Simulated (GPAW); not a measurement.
Consider MgO (Periclase, Fm-3m).

```cif
data_structure
_symmetry_space_group_name_H-M 'P 1'
_symmetry_Int_Tables_number 1
_cell_length_a 2.9819
_cell_length_b 2.9819
_cell_length_c 2.9819
_cell_angle_alpha 60.000
_cell_angle_beta 60.000
_cell_angle_gamma 60.000
_cell_volume 18.75
loop_
_atom_site_label
_atom_site_type_symbol
_atom_site_fract_x
_atom_site_fract_y
_atom_site_fract_z
_atom_site_occupancy
Mg1 Mg 0.00000 0.00000 0.00000 1
O2 O 0.50000 0.50000 0.50000 1
```

Absorber: atom 2, with 6 Mg at 2.11 Å (octahedral, site symmetry m-3m). Method: GPAW, RPBE, full core hole (charged cell), 16-atom cell with 6.0 Å between holes, 5×5×5 k points, dipole transitions, Gaussian full width 0.9 eV up to 4 eV, rising linearly to 3.5 eV at 25 eV.

The database entry behind the starting cell differs from later determinations by our own check (about 0.1 % long), so it need not match the best structure at ambient conditions.

Question: Where do the maxima of the O K edge fall?

Main maxima up to 24 eV above the zero (height): 4.8 eV (2.64), 6.9 eV (3.38), 13.2 eV (1.15) and 23.6 eV (1.50). A K edge sees empty p states on the absorber. The total-energy difference plus the lowest empty eigenvalue puts the zero at 540.70 eV. One term is added: -8.91 eV, since the hole is spin-paired here and a spin-polarised one costs that much less in the free atom (computed apart). The photon energy is then 531.79 eV. The functional and the charged cell's background leave an error of a few eV in such absolute values.

The O K spectrum (energy from the lowest empty level; intensity scaled to a mean of 1 over the first 20 eV):

| E (eV) | intensity |
| --- | --- |
| -2.0 | 0.00 |
| -1.5 | 0.00 |
| -1.0 | 0.00 |
| -0.5 | 0.00 |
| 0.0 | 0.01 |
| 0.5 | 0.04 |
| 1.0 | 0.10 |
| 1.5 | 0.23 |
| 2.0 | 0.30 |
| 2.5 | 0.56 |
| 3.0 | 1.02 |
| 3.5 | 1.69 |
| 4.0 | 2.27 |
| 4.5 | 2.59 |
| 5.0 | 2.61 |
| 5.5 | 2.39 |
| 6.0 | 2.31 |
| 6.5 | 2.97 |
| 7.0 | 3.36 |
| 7.5 | 2.47 |
| 8.0 | 1.15 |
| 8.5 | 0.46 |
| 9.0 | 0.29 |
| 9.5 | 0.26 |
| 10.0 | 0.25 |
| 10.5 | 0.25 |
| 11.0 | 0.32 |
| 11.5 | 0.52 |
| 12.0 | 0.79 |
| 12.5 | 1.03 |
| 13.0 | 1.15 |
| 13.5 | 1.13 |
| 14.0 | 1.04 |
| 14.5 | 0.90 |
| 15.0 | 0.72 |
| 15.5 | 0.58 |
| 16.0 | 0.49 |
| 16.5 | 0.46 |
| 17.0 | 0.46 |
| 17.5 | 0.48 |
| 18.0 | 0.49 |
| 18.5 | 0.48 |
| 19.0 | 0.48 |
| 19.5 | 0.49 |
| 20.0 | 0.54 |
| 20.5 | 0.63 |
| 21.0 | 0.78 |
| 21.5 | 0.96 |
| 22.0 | 1.15 |
| 22.5 | 1.32 |
| 23.0 | 1.45 |
| 23.5 | 1.50 |
| 24.0 | 1.47 |
| 24.5 | 1.36 |
| 25.0 | 1.20 |
| 25.5 | 1.00 |
| 26.0 | 0.81 |
| 26.5 | 0.65 |
| 27.0 | 0.53 |
| 27.5 | 0.46 |
| 28.0 | 0.42 |
| 28.5 | 0.41 |
| 29.0 | 0.42 |

The holes are only 6.0 Å apart, so the shape is probably not converged with cell size; no larger cell was run here. The mesh is coarse (0.26 Å⁻¹ between points), so small maxima may be mesh ripples. Lifetime broadening is put in by hand, and intensities beyond about 20 eV depend on it and on the partial waves. The structure is a published determination, not relaxed.

Measured cost of the runs behind these results (GPAW, RPBE, MgO, cutoff 500 eV), all on 4 MPI ranks of Intel Xeon Gold 6455B (Sapphire Rapids), shared host:

| run | atoms | k-mesh | spectrum's k-mesh | empty bands | core hole | wall time |
| --- | --- | --- | --- | --- | --- | --- |
| SCF | 2 | 10×10×10 | – | – | – | 4.8 s |
| core-level spectrum | 16 | 4×4×4 | 5×5×5 | 92 | FCH | 41 s |

[Banner, clock and machine lines of the logs are left out without a mark of their own.]

[Logs are printed without paths, hosts, clocks, repeated set-up lines and the standing remarks that a program may print on its own settings, such as how far it seeks lower states.]

[Hosts, paths, dates, database ids (printed as entryN), source tags and the programs' standing remarks are cut or masked in the printed files.]

[Lists of maxima count a maximum above −3 eV only where it reaches 4 % of the highest in the window and stands out from its surroundings by 2 % of it (1.5 % where it reaches 55 %); shoulders and weaker maxima are passed over, and of the rest the first, up to two pre-edge ones and the few strongest are named.]
